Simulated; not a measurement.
**Charge state −1 of V_La in La2O3 (P-3m1)**

How does the lattice of La2O3 (P-3m1) respond to V_La at charge −1, and which states lie at the filling edge? The model is a cell of 90 host atoms with 1 La taken out.

Method: plane-wave PAW DFT, PBEsol; relaxation and single points of a defect supercell at fixed charge in a uniform background.

### 1. The structure

The cell holds 89 atoms: 35 La and 54 O. Cell: a = 11.719 Å, b = 11.719 Å, c = 12.082 Å, α = 90.0°, β = 90.0°, γ = 120.0°. It derives from La2O3 (space group P-3m1). Nearest the centre at fractional (0.556, 0.444, 0.377): O73 at 2.35 Å, O34 at 2.35 Å, O43 at 2.35 Å, O42 at 2.42 Å, O79 at 2.70 Å, O89 at 2.70 Å, O49 at 2.70 Å, O47 at 3.62 Å. The cell carries charge −1.

Coordinates:

```xyz
89
Lattice="11.7186 0.0000 0.0000 -5.8593 10.1486 0.0000 0.0000 0.0000 12.0821" Properties=species:S:1:pos:R:3 pbc="T T T"
La    1.9531    1.1276    4.5587
La    0.0000    2.2552    1.4823
O     1.9531    1.1276    2.1385
O     0.0000    2.2552    3.9025
O     0.0000    0.0000    0.0000
La    1.9531    1.1276   10.5997
La    0.0000    2.2552    7.5234
O     1.9531    1.1276    8.1795
O     0.0000    2.2552    9.9435
O     0.0000    0.0000    6.0410
La    0.0000    4.5105    4.5587
La   -1.9531    5.6381    1.4823
O     0.0000    4.5105    2.1385
O    -1.9531    5.6381    3.9025
O    -1.9531    3.3829    0.0000
La    0.0000    4.5105   10.5997
La   -1.9531    5.6381    7.5234
O     0.0000    4.5105    8.1795
O    -1.9531    5.6381    9.9435
O    -1.9531    3.3829    6.0410
La   -1.9531    7.8934    4.5587
La   -3.9062    9.0210    1.4823
O    -1.9531    7.8934    2.1385
O    -3.9062    9.0210    3.9025
O    -3.9062    6.7657    0.0000
La   -1.9531    7.8934   10.5997
La   -3.9062    9.0210    7.5234
O    -1.9531    7.8934    8.1795
O    -3.9062    9.0210    9.9435
O    -3.9062    6.7657    6.0410
La    5.8593    1.1276    4.5587
La    3.9062    2.2552    1.4823
O     5.8593    1.1276    2.1385
O     3.9062    2.2552    3.9025
O     3.9062    0.0000    0.0000
La    5.8593    1.1276   10.5997
La    3.9062    2.2552    7.5234
O     5.8593    1.1276    8.1795
O     3.9062    2.2552    9.9435
O     3.9062    0.0000    6.0410
La    1.9531    5.6381    1.4823
O     3.9062    4.5105    2.1385
O     1.9531    5.6381    3.9025
O     1.9531    3.3829    0.0000
La    3.9062    4.5105   10.5997
La    1.9531    5.6381    7.5234
O     3.9062    4.5105    8.1795
O     1.9531    5.6381    9.9435
O     1.9531    3.3829    6.0410
La    1.9531    7.8934    4.5587
La    0.0000    9.0210    1.4823
O     1.9531    7.8934    2.1385
O     0.0000    9.0210    3.9025
O     0.0000    6.7657    0.0000
La    1.9531    7.8934   10.5997
La    0.0000    9.0210    7.5234
O     1.9531    7.8934    8.1795
O     0.0000    9.0210    9.9435
O     0.0000    6.7657    6.0410
La    9.7655    1.1276    4.5587
La    7.8124    2.2552    1.4823
O     9.7655    1.1276    2.1385
O     7.8124    2.2552    3.9025
O     7.8124    0.0000    0.0000
La    9.7655    1.1276   10.5997
La    7.8124    2.2552    7.5234
O     9.7655    1.1276    8.1795
O     7.8124    2.2552    9.9435
O     7.8124    0.0000    6.0410
La    7.8124    4.5105    4.5587
La    5.8593    5.6381    1.4823
O     7.8124    4.5105    2.1385
O     5.8593    5.6381    3.9025
O     5.8593    3.3829    0.0000
La    7.8124    4.5105   10.5997
La    5.8593    5.6381    7.5234
O     7.8124    4.5105    8.1795
O     5.8593    5.6381    9.9435
O     5.8593    3.3829    6.0410
La    5.8593    7.8934    4.5587
La    3.9062    9.0210    1.4823
O     5.8593    7.8934    2.1385
O     3.9062    9.0210    3.9025
O     3.9062    6.7657    0.0000
La    5.8593    7.8934   10.5997
La    3.9062    9.0210    7.5234
O     5.8593    7.8934    8.1795
O     3.9062    9.0210    9.9435
O     3.9062    6.7657    6.0410
```

The host's dielectric constants go in as inputs: (4.91, 4.91, 4.84) for the electrons alone, (26.30, 26.30, 27.07) with the ions, computed on the host (DFPT, PBEsol).

The cell's shortest repeat is 11.7 Å.

The run is spin-polarised, with the moment locked to 2 μB.

### 2. Relaxing the atoms, PBEsol

Each atom starts 0.05 Å or so off its site in a random direction: a symmetric start keeps its symmetry, and would miss off-centre moves and Jahn–Teller distortions. Forces are taken at one point at (¼, ¼, ¼). The cell holds 1 electron more than the neutral one, with a uniform background that keeps it neutral on the whole. The moment is locked at 2 μB to get this spin state; other moments, where tried, are runs of their own.

The input, qm1_M2.relax/input.yaml:

```yaml
crystal:
  lattice:
    - [3.90620401, -3.0e-08, 0.0]
    - [-1.95310198, 3.38287192, 0.0]
    - [0.0, 0.0, 6.04102513]
  atoms:
    - { symbol: La, position: [0.66666667, 0.33333333, 0.75461999] }
    - { symbol: La, position: [0.33333333, 0.66666667, 0.24538001] }
    - { symbol: O, position: [0.66666667, 0.33333333, 0.35399673] }
    - { symbol: O, position: [0.33333333, 0.66666667, 0.64600327] }
    - { symbol: O, position: [0.0, 0.0, 0.0] }
  supercell: [3, 3, 2]
  defects: [{ vacancy: 40 }]
total_charge: -1
basis:
  ecutwfc: 420
  xc_grid: 2
hamiltonian:
  xc: pbesol
  pseudopotentials: { kind: paw, paw: { folder: soft_1 }, xc_functional: pbe }
kpoints:
  mp_grid: { grid: [1, 1, 1], shift: [0.25, 0.25, 0.25] }
magnetization:
  spin_polarized: true
  initial_magnetization: 2
  spin_locking: { lock_magnetization: hard }
scf:
  occupations: { method: fixed }
  max_iter: 80
output:
  forces: true
  charged_corrections: { epsilon: [4.91, 4.91, 4.84], static_epsilon: [26.3, 26.3, 27.07] }
relax:
  f_tol: 0.02
  max_steps: 80
  random_displacement: { amplitude: 0.05, seed: 3942 }
checkpoint:
  write: "../qm1_M2.relax.run"
  compress: false
  write_wavefunctions: true
  write_every: 100000
```

The run is started by

```console
dft run input.yaml --threads 32 --pin off --max-ram 56524MiB --backend cuda --events-out ev --progress --plain --runs-dir out --max-vram 78GiB
```

Numbers of over 12 decimals in the logs are rounded to 6 here.

The log of the run:

```text
Engine: dft, aarch64-unknown-linux-gnu
[...]
Pseudopotential: La, paw, valence charge 11, recommended cutoff 420 eV (normal), soft_1/La.paw
Pseudopotential: O, paw, valence charge 6, recommended cutoff 420 eV (normal), soft_1/O.paw
Functional definition: PBEsol
[...]
Crystal: 89 atoms, lattice volume = 1436.890 Å³
Basis set: ecut = 420 eV, 28079 PW (Γ), exchange–correlation on 160×160×162 points (8 copies of the dense FFT grid, shifted against one another)
Bands: 445, of which v1, the nominal top of the filled ones, is band 355 counted from 1 (354 counted from 0)
[...]
k-points: 1
[...]
Functional: x = pbesol(κ = 0.804, μ = 0.123457), c = pbesol(β = 0.046)
[...]
SCF iter  24: F=-246086.013686 eV  HF=-246086.013686 eV  |F-HF|=3.62e-7  |Δ(HF+E_count)|=   7.54e-7  Δρ=6.63e-6 (↑2.04e-6 ↓6.63e-6)  dr2=1.14e-6  dr2_m=1.24e-7  M=2.000 μB ∫|m|=2.266 μB  ethr=3.14e-10 [...]
SCF 1 converged in 24 iterations: F = -246086.013686 eV  dr2 = 1.14e-6
[...]
relax step   1: F+E_penalty+E_count = -246086.01368591 eV  Δ(F+E_penalty+E_count) = +0.000e0 eV  max|allowed force component| = 1.779e0 eV/Å  Δτ_max = 0.0000 Å  (24 SCF iters, dr2 threshold 1.00e-5 eV [...]
[...]
spin=Collinear: Resta preconditioning applied to the charge; magnetization (m = ρ↑ − ρ↓) channel mixes plain (no charge-response kernel on spin).
[...]
relax step   2: F+E_penalty+E_count = -246087.91358015 eV  Δ(F+E_penalty+E_count) = -1.900e0 eV  max|allowed force component| = 8.319e-1 eV/Å  Δτ_max = 0.1980 Å  (17 SCF iters, dr2 threshold 1.00e-4 e [...]
[...]
SCF 9 converged in 19 iterations: F = -246088.654870 eV  dr2 = 3.34e-9
[...]
SCF 10 converged in 17 iterations: F = -246088.657700 eV  dr2 = 3.03e-9
[...]
SCF converged after 17 iterations
[...]
```

Wall time 17 s (1 × NVIDIA GB200 with 32 threads of Arm Neoverse V2, shared host); peak memory 2.4 GiB; 60 s of CPU time.

Step by step:

```csv
step,energy less that of the first step (eV),largest force component (eV/Å)
1,0.0000,1.7789
2,-1.8999,0.8319
3,-2.4376,0.3269
4,-2.5476,0.1641
5,-2.6038,0.1017
6,-2.6302,0.1502
7,-2.6396,0.0761
8,-2.6430,0.0363
9,-2.6412,0.0495
10,-2.6440,0.0150
```

Relaxation step 9 was tried and not accepted.

The atoms that moved most (Å, from the sites as typed, ahead of the random displacement, the mean shift of all atoms taken out):

```csv
atom,dx,dy,dz,length
O42,-0.016,-0.001,-0.885,0.885
O89,0.003,0.266,0.158,0.310
O49,-0.231,-0.133,0.155,0.308
O79,0.219,-0.126,0.158,0.298
O74,0.211,-0.129,-0.093,0.264
O84,0.001,0.236,-0.089,0.252
O44,-0.205,-0.115,-0.086,0.250
O43,-0.103,0.063,-0.044,0.129
```

The largest force component ends at 0.0150 eV/Å, within the tolerance of 0.02 eV/Å. The energy fell by 2.64 eV, counted from the randomly displaced start.

Neighbours of the ideal centre at the end:

```csv
atom,distance (Å)
O34,2.473
O73,2.474
O43,2.475
O79,2.998
O49,3.002
O89,3.009
O42,3.307
O47,3.586
```

### 3. Single point on the relaxed structure

Defect states can disperse in a cell of this size, so the energy is taken again at a 2×2×2 shifted mesh, on the relaxed structure. This run also reports how far each state near the gap is spread, and the spin density at the nuclei.

The sampling is now a 2×2×2 shifted mesh.

The input, qm1_M2.point/input.yaml:

```yaml
crystal:
  checkpoint: "../qm1_M2.relax.run"
  host: checkpoint
total_charge: -1
basis:
  ecutwfc: 420
  xc_grid: 2
hamiltonian:
  xc: pbesol
  pseudopotentials: { kind: paw, paw: { folder: soft_1 }, xc_functional: pbe }
kpoints:
  mp_grid: { grid: [2, 2, 2], shift: [0.5, 0.5, 0.5] }
magnetization:
  spin_polarized: true
  initial_magnetization: 2
  spin_locking: { lock_magnetization: hard }
scf:
  occupations: { method: fermi_dirac, width: 0.01 }
  max_iter: 80
output:
  forces: true
  eigenvalues: true
  charged_corrections:
    epsilon: [4.91, 4.91, 4.84]
    static_epsilon: [26.3, 26.3, 27.07]
    defect_position: [0.555556, 0.444444, 0.37731]
  eigenstates: { localisation: true }
  populations: true
  efg: {}
  band_densities: [{ bands: [v1, v1] }, { bands: [c1, c1] }]
  write_density: true
  write_potential: true
  volumetric_format: npy
  elf: true
checkpoint:
  read: "../qm1_M2.relax.run"
  write: "../qm1_M2.point.run"
  compress: false
  write_wavefunctions: false
  write_every: 100000
```

The log of the run:

```text
crystal.checkpoint: the structure is that of <dir>, a `relax` run, at its step 10: its result, under pbesol at a charge of -1 e; 89 atoms read, 0 with a starting moment; crystal.structure_sha256 for t [...]
[...]
La: output.efg is read without spin–orbit coupling, which moves field gradients at and beside such atoms by some per cent and up to a factor of two; PAW files take it under magnetization.noncollinear  [...]
[...]
Crystal: 89 atoms, lattice volume = 1436.890 Å³
Basis set: ecut = 420 eV, 28079 PW (Γ), exchange–correlation on 160×160×162 points (8 copies of the dense FFT grid, shifted against one another)
Bands: 445, of which v1, the nominal top of the filled ones, is band 355 counted from 1 (354 counted from 0)
[...]
spin=Collinear: Kerker preconditioning applied to the charge; magnetization (m = ρ↑ − ρ↓) channel mixes plain (no charge-response kernel on spin).
SCF iter   2: F=—  HF=-246088.688157 eV  |F-HF|=—  |Δ(HF+E_count)|=   6.08e-4  Δρ=1.66e-3 (↑3.82e-4 ↓1.66e-3)  dr2=6.43e-2  dr2_m=7.28e-3  M=2.000 μB ∫|m|=2.243 μB  β_m=0.25  ethr=1.18e-5  ⟨swp⟩=4.0   [...]
[...]
SCF 1 converged in 23 iterations: F = -246088.686821 eV  dr2 = 3.11e-9
[...]
SCF converged after 23 iterations
[...]
--- Löwdin populations: 89 sites ---
[...]
spilling = 0.002155 (of n_electrons = 710.000000)
--- Band densities, each state counted as filled ---
[...]
```

The job ended after 15 s (1 × NVIDIA GB200 with 32 threads; peak memory 4.2 GiB).

Under PBEsol at a 2×2×2 shifted mesh the largest force component on this structure is 0.08 eV/Å.

From eigenstates.tsv, first k-point; energies on the run's zero. The participation number counts the atoms that a state is spread over, of 89; bands count from 0.

```csv
spin,band,energy (eV),occupation,participation,largest share on,share
down,348,9.325,1.00,39.7,O69,0.07
down,349,9.342,1.00,46.8,O40,0.04
down,350,9.350,1.00,42.1,O10,0.06
down,351,9.372,1.00,42.7,O54,0.05
down,352,9.390,1.00,45.6,O79,0.06
down,353,9.463,0.55,16.5,O79,0.19
down,354,9.482,0.15,25.4,O89,0.12
down,355,9.501,0.03,18.3,O49,0.16
down,356,13.353,0.00,73.2,La2,0.03
down,357,13.396,0.00,64.9,La71,0.04
down,358,13.428,0.00,70.3,La12,0.03
up,350,9.286,1.00,46.4,O40,0.05
up,351,9.303,1.00,41.0,O69,0.07
up,352,9.317,1.00,39.2,O10,0.06
up,353,9.333,1.00,42.6,O59,0.06
up,354,9.361,1.00,39.6,O74,0.08
up,355,9.391,1.00,49.9,O73,0.04
up,356,13.350,0.00,73.4,La2,0.02
up,357,13.394,0.00,65.6,La71,0.04
up,358,13.425,0.00,70.6,La12,0.03
up,359,13.489,0.00,57.4,La26,0.04
up,360,13.511,0.00,67.3,La22,0.03
```

The largest moments in the atoms' spheres: O89 0.19, O49 0.18, O79 0.16, O67 0.12, O44 0.11, O42 0.09 μB.

Contact couplings A = (2/3) μ0 ge μB gN μN ρs / (2S h), for each element's most abundant magnetic isotope:

```csv
atom,isotope,distance from the centre (Å),contact spin density (e/Å³),A (MHz)
La65,139La,9.07,-0.113,-5.3
La7,139La,5.38,-0.0947,-4.5
La46,139La,3.68,-0.0923,-4.4
La37,139La,3.68,-0.0900,-4.2
La76,139La,3.69,-0.0888,-4.2
La45,139La,5.93,-0.0883,-4.2
La86,139La,5.39,-0.0773,-3.6
La80,139La,3.88,-0.0736,-3.5
La1,139La,3.87,-0.0683,-3.2
La6,139La,7.18,-0.0683,-3.2
```

From the caveats of place-levels on the PBEsol run of this state at a 2×2×2 shifted mesh, each cut to its opening words:

- charge −1 (2 μB): it parts from the run at its places by a charge that spreads by about 5.4 Å along one vector (2.1 Å or more is wide), by its potential at epsilon [4.91, 4.91, [...]
- charge −1 (2 μB): its displacements don't fall off away from the defect: farther atoms stand 0.027 Å off the host's places

### 4. Outcome

| Property | Result |
| --- | --- |
| charge | −1 |
| total moment | 2.00 μB, locked in the input |
| energy gained in the first finished relaxation of this state as set up | 2.64 eV, from the randomly displaced start |
| largest displacement from the ideal sites | 0.89 Å |
| atoms nearest to the centre | O 2.47, O 2.47, O 2.48, O 3.00, O 3.00, O 3.01 Å |
| correction by place-levels, image charge and alignment (PBEsol) | 0.47 eV |
| states at the filling edge | filled in part |
| largest moment in an atom's sphere | 0.19 μB on O89; 1 other comes within a tenth of that |

At charge −1 the cell relaxes by 2.64 eV from its start (a figure that depends in part on that start) in its first finished relaxation; after the last one (PBEsol) atoms stand up to 0.89 Å from the ideal sites. place-levels (PBEsol) holds charge −1 at 2 μB (lowest) and 0 μB (0.06 eV over the lowest), and puts (0/−1) at 0.09 eV and (−1/−2) at 0.18 eV above the valence top, with a gap of 3.77 eV. The energy fell by 2.644 eV from the randomly displaced start; against the sites as typed, O42 ends farthest off, by 0.89 Å, once the mean shift is taken out. Against a neutral run at the same places, place-levels reads the difference in charge as wide (5.40 Å where it is widest against the cell, wide from 2.09 Å); the carrier so read can be that of either run. Under PBEsol at a 2×2×2 shifted mesh, some levels at the filling edge are filled in part, under a smearing of 0.01 eV. Keep in mind: PBEsol makes the gap too small and tends to spread out bound carriers; spin–orbit coupling, which can matter with heavy atoms, is left out.

[Logs are printed without paths, hosts, clocks, repeated set-up lines and the standing remarks that a program may print on its own settings, such as how far it seeks lower states.]

[Hosts, paths, dates, database ids (printed as entryN), source tags and the programs' standing remarks are cut or masked in the printed files.]

[A defect's name tells the site on which it was built; relaxed atoms can leave that site.]

[For some hosts the program warned that the k-mesh of the response run may be too coarse for force constants and the static dielectric constant; such warnings are not shown here.]
